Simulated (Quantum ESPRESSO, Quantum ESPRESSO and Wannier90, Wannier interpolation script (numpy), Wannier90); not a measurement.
## Strain and the Hall conductivities of Mo

Aim: follow the Hall conductivities of Mo as the cell is strained.

Program: Quantum ESPRESSO and Wannier90. Level of theory: PBE, plane waves, spinors with spin–orbit coupling; Wannier interpolation. Results are calculated unless marked as measured.

## 1. Starting point

It takes space group Im-3m (No. 229, cubic). The conventional cell has a = 3.147 Å, b = 3.147 Å, c = 3.147 Å, α = 90.00°, β = 90.00°, γ = 90.00°. Nearest to Mo lie 8 Mo at 2.73 Å.

Structure file:

```cif
data_structure
_symmetry_space_group_name_H-M 'P 1'
_symmetry_Int_Tables_number 1
_cell_length_a 2.7252
_cell_length_b 2.7252
_cell_length_c 2.7252
_cell_angle_alpha 109.471
_cell_angle_beta 109.471
_cell_angle_gamma 109.471
_cell_volume 15.58
loop_
_atom_site_label
_atom_site_type_symbol
_atom_site_fract_x
_atom_site_fract_y
_atom_site_fract_z
_atom_site_occupancy
Mo1 Mo 0.00000 0.00000 0.00000 1
```

The cell is taken from the Crystallography Open Database. 

## 2. Self-consistent run, Quantum ESPRESSO

Without spin–orbit coupling the spin Hall conductivity of a non-magnetic crystal vanishes, so the run uses two-component states. It also sets the energy scale for the windows of the Wannier step.

File scf.in:

```
&control
  calculation = 'scf', prefix = 'w', outdir = './tmp', pseudo_dir = './pseudo'
/
&system
  ibrav = 0, nat = 1, ntyp = 1
  ecutwfc = 68
  occupations = 'smearing', smearing = 'fd', degauss = 0.003675
  nbnd = 29
  noncolin = .true., lspinorb = .true.
/
&electrons
  conv_thr = 1e-09, mixing_beta = 0.4, mixing_mode = 'plain', electron_maxstep = 100
/
CELL_PARAMETERS angstrom
 -1.57341500 1.57341500 1.57341500
 1.57341500 -1.57341500 1.57341500
 1.57341500 1.57341500 -1.57341500
ATOMIC_SPECIES
 Mo 1.0 Mo.upf
ATOMIC_POSITIONS crystal
 Mo 0.00000000 0.00000000 0.00000000
K_POINTS automatic
 9 9 9 0 0 0
```

Launch:

```sh
$ OMP_NUM_THREADS=1 mpirun -n 4 pw.x -nk 4 -in scf.in > scf.out
```

The log of the run:

```text
[excerpt: banner, timings and solver notes left out]
Program PWSCF v.7.5 starts
     bravais-lattice index     =            0
     lattice parameter (alat)  =       5.1499  a.u.
     unit-cell volume          =     105.1445 (a.u.)^3
     number of atoms/cell      =            1
     number of atomic types    =            1
     number of electrons       =        14.00
     number of Kohn-Sham states=           29
[...]
Called by electrons:
     Called by c_bands:
     Called by *egterg:
     Called by h_psi:
                                        0.00s GPU  (     295 calls)
     General routines
     Parallel routines
=------------------------------------------------------------------------------=
   JOB DONE.
=------------------------------------------------------------------------------=
=------------------------------------------------------------------------------=
   JOB DONE.
=------------------------------------------------------------------------------=
[key lines of the parts left out:]
!    total energy              =    -140.54741425 Ry
the Fermi energy is    21.4331 ev
convergence has been achieved in   8 iterations
```

Elapsed: 8.5 s, on 4 MPI ranks of Intel Xeon Platinum 8375C at 2.90GHz (Ice Lake), shared host.

Numbers from this step:

| Property | Result |
| --- | --- |
| Fermi energy | 21.43 eV |

The run, held to time reversal, converged; its Fermi energy lies at 21.43 eV on this program's zero.

## 3. States on the Wannier mesh

This interface needs every point of a uniform mesh, without symmetry, and many empty states for the outer window.

File nscf.in:

```
&control
  calculation = 'nscf', prefix = 'w', outdir = './tmp', pseudo_dir = './pseudo', verbosity = 'low'
/
&system
  ibrav = 0, nat = 1, ntyp = 1
  ecutwfc = 68
  occupations = 'smearing', smearing = 'fd', degauss = 0.003675
  nbnd = 46
  noncolin = .true., lspinorb = .true.
  nosym = .true., noinv = .true.
/
&electrons
  conv_thr = 1e-09, mixing_beta = 0.4, mixing_mode = 'plain', electron_maxstep = 100, diago_full_acc = .true.
/
CELL_PARAMETERS angstrom
 -1.57341500 1.57341500 1.57341500
 1.57341500 -1.57341500 1.57341500
 1.57341500 1.57341500 -1.57341500
ATOMIC_SPECIES
 Mo 1.0 Mo.upf
ATOMIC_POSITIONS crystal
 Mo 0.00000000 0.00000000 0.00000000
K_POINTS crystal
216
 0.0000000000 0.0000000000 0.0000000000 0.00462963
 0.0000000000 0.0000000000 0.1666666667 0.00462963
 0.0000000000 0.0000000000 0.3333333333 0.00462963
 ... (the rest of the uniform mesh)
```

Launch:

```sh
$ OMP_NUM_THREADS=1 mpirun -n 4 pw.x -nk 4 -in nscf.in > nscf.out
```

The log of the run:

```text
[excerpt: banner, timings and solver notes left out]
[banner, memory and clock lines left out]
     bravais-lattice index     =            0
     lattice parameter (alat)  =       5.1499  a.u.
     unit-cell volume          =     105.1445 (a.u.)^3
     number of atoms/cell      =            1
     number of atomic types    =            1
     number of electrons       =        14.00
     number of Kohn-Sham states=           46
     kinetic-energy cutoff     =      68.0000  Ry
     charge density cutoff     =     272.0000  Ry
[...]
Dense  grid:     7935 G-vectors     FFT dimensions: (  27,  27,  27)
     The potential is recalculated from file :
     ./tmp/w.save/charge-density
     Starting wfcs are   20 randomized atomic wfcs +   26 random wfcs
     Band Structure Calculation
     End of band structure calculation
     Number of k-points >= 100: set verbosity='high' to print the bands.
     the Fermi energy is    21.4245 ev
     (compare with:    21.4331 eV, computed in scf)
     XML data file, pseudopotentials, collected wavefunctions
                                        0.00s GPU  (    1898 calls)
                                        0.00s GPU  (    1898 calls)
```

Wall time 54 s (4 MPI ranks).

## 4. The interface to Wannier90

Overlaps between neighbouring points give spreads and the position operator; the spin matrices serve the spin current.

File pw2wan.in:

```
&inputpp
  outdir = './tmp', prefix = 'w', seedname = 'w'
  write_mmn = .true., write_amn = .true., write_spn = .true., spn_formatted = .true.
/
```

Launch:

```sh
$ OMP_NUM_THREADS=1 mpirun -n 4 pw2wannier90.x -in pw2wan.in > pw2wannier90.out
```

The log of the run:

```text
[excerpt: banner, timings and solver notes left out]
[banner, memory and clock lines left out]
     Reading nscf_save data
     ./tmp/w.save/
     IMPORTANT: XC functional enforced from input :
     Exchange-correlation= PBE
                           (   1   4   3   4   0   0   0)
     Any further DFT definition will be discarded
     Please, verify this is what you really want
     Reading collected, re-writing distributed wavefunctions
      Spin CASE ( non-collinear )
  Wannier mode is: standalone
  -----------------
  *** Reading nnkp
  -----------------
[...]
0.000000    0.000000    0.000000  1  1  1    1.000000
[... cut ...]
  *** Compute  A projections
  Number of local k points =      216
  AMN calculated
  ---------------
  *** Compute  M
  ---------------
  Number of local k points =      216
  MMN calculated
  ------------------
  *** Compute  Spin
  ------------------
  Number of local k points =      216
  SPIN calculated
  *** Orbital terms are not computed
  *** SHC terms are not computed
  ----------------
  *** Write bands
  ----------------
  *** Plot info is not printed
  *** Parity info is not printed
  ------------
  *** Stop pp
  ------------
     Internal routines:
     Internal routines:
```

Elapsed: 24 s, on 4 MPI ranks.

## 5. Wannier90

The subspace is chosen for smoothness across the zone with the frozen states kept; with no localisation steps the functions are the projections of the trial orbitals on that subspace.

File w.win:

```
num_wann = 18
num_bands = 38
exclude_bands = 1-8
dis_win_max = 62.33
dis_froz_max = 24.43
dis_num_iter = 40
dis_conv_tol = 1e-7
dis_mix_ratio = 0.8
num_iter = 0
conv_tol = 1e-6
conv_window = 4
num_print_cycles = 50
guiding_centres = true
spinors = true
spn_formatted = true
write_u_matrices = true
begin projections
f=0.000000,0.000000,0.000000:s;p;d
end projections
begin unit_cell_cart
ang
 -1.57341500 1.57341500 1.57341500
 1.57341500 -1.57341500 1.57341500
 1.57341500 1.57341500 -1.57341500
end unit_cell_cart
begin atoms_frac
Mo 0.00000000 0.00000000 0.00000000
end atoms_frac
mp_grid = 6 6 6
begin kpoints
 0.0000000000 0.0000000000 0.0000000000
 0.0000000000 0.0000000000 0.1666666667
 0.0000000000 0.0000000000 0.3333333333
 ... (the rest of the uniform mesh)
end kpoints
```

Launch:

```sh
$ OMP_NUM_THREADS=1 mpirun -n 4 wannier90.x w > wannier90.out
```

The log of the run:

```text
[excerpt: banners, tables of k-points and intermediate centres left out]
                                    SYSTEM
                                    ------
                              Lattice Vectors (Ang)
                    a_1    -1.573415   1.573415   1.573415
                    a_2     1.573415  -1.573415   1.573415
                    a_3     1.573415   1.573415  -1.573415
                   Unit Cell Volume:      15.58080  (Ang^3)
                        Reciprocal-Space Vectors (Ang^-1)
                    b_1    -0.000000   1.996671   1.996671
[...]
 All done: wannier90 exiting
```

Hardware: 4 MPI ranks.

Wannier90's subspace iteration was stopped at its cap, which is common practice; the check of the interpolation is the first test of the model.

Read from the output:

| Property | Result |
| --- | --- |
| gauge-invariant spread | 16.47 Å² |
| diagonal spread | 2.89e-4 Å² |
| off-diagonal spread | 11.33 Å² |
| total spread | 27.80 Å² |

Interpolated by postw90 (geninterp) along a path through the zone, the model misses the run's bands near the Fermi energy by 9.4 meV r.m.s. (43 meV at most).

## 6. Sums over the zone

Now the model is summed over the zone. Several meshes show the convergence; the finer ones use the symmetry of the state to skip equivalent points.

A script takes Wannier90's subspace and gauge as they are, with no iterations of its own, and reads the exact spin matrices. Pairs of states closer than 0.02 eV are damped in the spin and orbital sums (the key broadening serves the optics alone). Meshes are rounded to multiples of the Wannier mesh, and the results are averaged over the point group, which imposes its zeros and equalities. The key l_leaves_out drops the listed p shells from the orbital operator. 

File berry.in:

```
seed = w
model = wannier90
reduce_mesh = true
fermi_energy = 21.43306
temperature = 300
threads = 4
electrons = 6
meshes = 42 42 42  96 96 96  144 144 144
outer_window = 14.02 62.33
frozen_window = 14.02 24.43
l_leaves_out = 2  # p shells of the metals
broadening = 0.05
```

Launch:

```sh
$ python berry.py berry.in
```

The log of the run:

```text
Wannier interpolation of Berry-phase quantities

 bands 38, functions 18, k-points 216 (6 6 6), neighbours 12
 states in the outer window: 30 to 36; frozen: 4 to 12
 subspace: Omega_I = 16.4687 A^2 [...]; least singular value of the projections 5.23e-02; [...]; share on the trial orbitals 0.9800
 total spread 27.7977 A^2
   n      centre (A)                     spread (A^2)
   1    0.0000    0.0000    0.0000     2.2161
   2    0.0000    0.0000    0.0000     2.2161
   3    0.0000    0.0000    0.0000     2.2954
   4    0.0000    0.0000    0.0000     2.2954
   5    0.0000    0.0000    0.0000     2.2955
   6    0.0000    0.0000    0.0000     2.2955
[...]
sums are averaged over 96 operations of the point group (48 with time reversal)
 Fermi level of the model for 6 electrons at 300 K: 21.4826 eV (+50 meV from the typed one)
 model ready after 5 s

 anomalous Hall conductivity at the Fermi level (S/cm)
   mesh            T = 0: yz          zx          xy    |  T: yz          zx          xy       seconds   points summed
   42   42   42          0.0         0.0         0.0  |         0.0         0.0         0.0      12.3     74088
   96   96   96          0.0         0.0         0.0  |         0.0         0.0         0.0       5.6     31320
  144  144  144          0.0         0.0         0.0  |         0.0         0.0         0.0      14.6     89208
 mesh 42 42 42: spin Hall z:xy x:yz y:zx    -260.3    -260.3    -260.3; orbital    4638.4    4638.4    4638.4; Nernst   0.000   0.000   0.000
 mesh 96 96 96: spin Hall z:xy x:yz y:zx    -262.1    -262.1    -262.1; orbital    4640.4    4640.4    4640.4; Nernst   0.000   0.000   0.000
 mesh 144 144 144: spin Hall z:xy x:yz y:zx    -262.9    -262.9    -262.9; orbital    4639.1    4639.1    4639.1; Nernst   0.000   0.000   0.000
 largest part removed by the averaging on the shifted mesh 42 42 42 (noise of model and mesh): ahc 0, shc 4, ohc 55

 at the Fermi level, T = 300 K: states below 6.001, density of states 0.581 /eV a cell
[...]
plasma energies xx yy zz (eV):    8.482    8.482    8.482
[...]
spin Hall conductivity ((hbar/e) S/cm); rows current, columns field
   x         0.0        0.0        0.0
             0.0        0.0     -262.9
             0.0      262.9        0.0
   y         0.0        0.0      262.9
             0.0        0.0        0.0
          -262.9        0.0        0.0
   z         0.0     -262.9        0.0
           262.9        0.0        0.0
             0.0        0.0        0.0
 orbital (atom-centred) Hall conductivity ((hbar/e) S/cm); rows current, columns field
   x         0.0        0.0        0.0
             0.0        0.0     4639.1
             0.0    -4639.1        0.0
   y         0.0        0.0    -4639.1
             0.0        0.0        0.0
          4639.1        0.0        0.0
   z         0.0     4639.1        0.0
         -4639.1        0.0        0.0
             0.0        0.0        0.0
[...]
done after 37 s
```

The job ended after 38 s (4 threads; peak memory 0.33 GiB).

Counting electrons on the dense mesh moves the Fermi energy by +50 meV from the typed one; the mesh and smearing of the self-consistent run and the miss of the model all enter. All sums of the script use the moved value.

The model follows the run's bands within 1.5 eV of the Fermi energy to 9.4 meV r.m.s. and 43 meV at worst, inside the 50 and 400 meV that were set as limits.

On the meshes from coarse to fine the spin Hall component z:xy at 300 K reads -260, -262 and -263 (hbar/e) S/cm. The last step changes it by under 1 %, so at the Fermi energy the sum has settled for this model.

T = 300 K, mesh [144, 144, 144]. Spin Hall conductivity, z:xy = x:yz = y:zx against shift of the Fermi energy, zero at the neutral filling:

```csv
shift of the Fermi energy (eV),"spin Hall conductivity, z:xy = x:yz = y:zx ((hbar/e) S/cm)"
-1.50,-287
-1.40,-357
-1.35,-334
-1.25,-354
-1.20,-383
-1.10,-418
-1.00,-404
-0.95,-393
-0.85,-372
-0.75,-356
-0.70,-349
-0.60,-336
-0.55,-327
-0.45,-307
-0.35,-292
-0.30,-286
-0.20,-277
-0.10,-269
-0.05,-266
0.00,-263
0.05,-260
0.10,-257
0.20,-249
0.30,-239
0.35,-234
0.45,-226
0.55,-220
0.60,-216
0.70,-211
0.75,-209
0.85,-203
0.95,-194
1.00,-190
1.10,-177
1.20,-179
1.25,-157
1.35,-15.8
1.40,93.2
1.50,176
```

## 7. Self-consistent run, Quantum ESPRESSO

The cell is changed (volume strain -0.060, counted from the unstrained cell), and the chain is run anew.

The cell differs from the one that the last finished run ended in (a 2.725 → 2.670 Å, b 2.725 → 2.670 Å, c 2.725 → 2.670 Å).

scf.in, as its differences from that of step 2:

```diff
@@ -14,5 +14,5 @@
 CELL_PARAMETERS angstrom
- -1.57341500 1.57341500 1.57341500
- 1.57341500 -1.57341500 1.57341500
- 1.57341500 1.57341500 -1.57341500
+ -1.54129548 1.54129548 1.54129548
+ 1.54129548 -1.54129548 1.54129548
+ 1.54129548 1.54129548 -1.54129548
 ATOMIC_SPECIES
@@ -22,2 +22,2 @@
 K_POINTS automatic
- 9 9 9 0 0 0
+ 10 10 10 0 0 0
```

Launch:

```sh
$ OMP_NUM_THREADS=1 mpirun -n 4 pw.x -nk 4 -in scf.in > scf.out
```

The log of the run:

```text
[excerpt: banner, timings and solver notes left out]
[banner, memory and clock lines left out]
     bravais-lattice index     =            0
     lattice parameter (alat)  =       5.0448  a.u.
     unit-cell volume          =      98.8358 (a.u.)^3
     number of atoms/cell      =            1
     number of atomic types    =            1
     number of electrons       =        14.00
     number of Kohn-Sham states=           29
[...]
The total energy is F=E-TS. E is the sum of the following terms:
     one-electron contribution =     -14.15407996 Ry
     hartree contribution      =      16.78690348 Ry
     xc contribution           =     -20.72411130 Ry
     ewald contribution        =    -122.44786564 Ry
     convergence has been achieved in   8 iterations
     XML data file, charge density, pseudopotentials, collected wavefunctions
                                        0.00s GPU  (     397 calls)
                                        0.00s GPU  (     397 calls)
[key lines of the parts left out:]
!    total energy              =    -140.53965485 Ry
the Fermi energy is    23.1890 ev
```

Elapsed: 9.5 s, on 4 MPI ranks; 37 s of CPU time.

This step gave:

```
Fermi energy : 23.19 eV
```

The run, held to time reversal, converged; its Fermi energy lies at 23.19 eV on this program's zero.

## 8. Wannier90

Wannier90 is run for this member, with no localisation steps.

w.win, as its differences from that of step 5:

```diff
@@ -3,4 +3,4 @@
 exclude_bands = 1-8
-dis_win_max = 62.33
-dis_froz_max = 24.43
+dis_win_max = 65.17
+dis_froz_max = 26.19
 dis_num_iter = 40
@@ -21,5 +21,5 @@
 ang
- -1.57341500 1.57341500 1.57341500
- 1.57341500 -1.57341500 1.57341500
- 1.57341500 1.57341500 -1.57341500
+ -1.54129548 1.54129548 1.54129548
+ 1.54129548 -1.54129548 1.54129548
+ 1.54129548 1.54129548 -1.54129548
 end unit_cell_cart
```

Launch:

```sh
$ OMP_NUM_THREADS=1 mpirun -n 4 wannier90.x w > wannier90.out
```

The log of the run:

```text
[excerpt: banners, tables of k-points and intermediate centres left out]
                                    SYSTEM
                                    ------
                              Lattice Vectors (Ang)
                    a_1    -1.541295   1.541295   1.541295
                    a_2     1.541295  -1.541295   1.541295
                    a_3     1.541295   1.541295  -1.541295
                   Unit Cell Volume:      14.64596  (Ang^3)
                        Reciprocal-Space Vectors (Ang^-1)
                    b_1     0.000000   2.038281   2.038281
[...]
 All done: wannier90 exiting
```

Wannier90's subspace iteration was stopped at its cap, which is common practice; the check of the interpolation is the first test of the model.

Read from the output:

```yaml
gauge_invariant_spread: 16.33 Å²
diagonal_spread: 3.37e-4 Å²
off_diagonal_spread: 11.27 Å²
total_spread: 27.60 Å²
```

Interpolated by postw90 (geninterp) along a path through the zone, the model misses the run's bands near the Fermi energy by 14 meV r.m.s. (48 meV at most).

(Part 1 of 2 ends here.)

[Logs and program files are shortened in this print: banners, set-up blocks, solver, clock and traceback lines can be left out without a mark of their own.]

[Logs are printed without paths, hosts, clocks, repeated set-up lines and the standing remarks that a program may print on its own settings, such as how far it seeks lower states.]

[Hosts, paths, dates, database ids (printed as entryN), source tags and the programs' standing remarks are cut or masked in the printed files.]

[Where a cell is said to come from a database of computed structures, the database is the Materials Project.]

[Lattice constants of own cells that a recipe calls measured were typed without a cited source.]
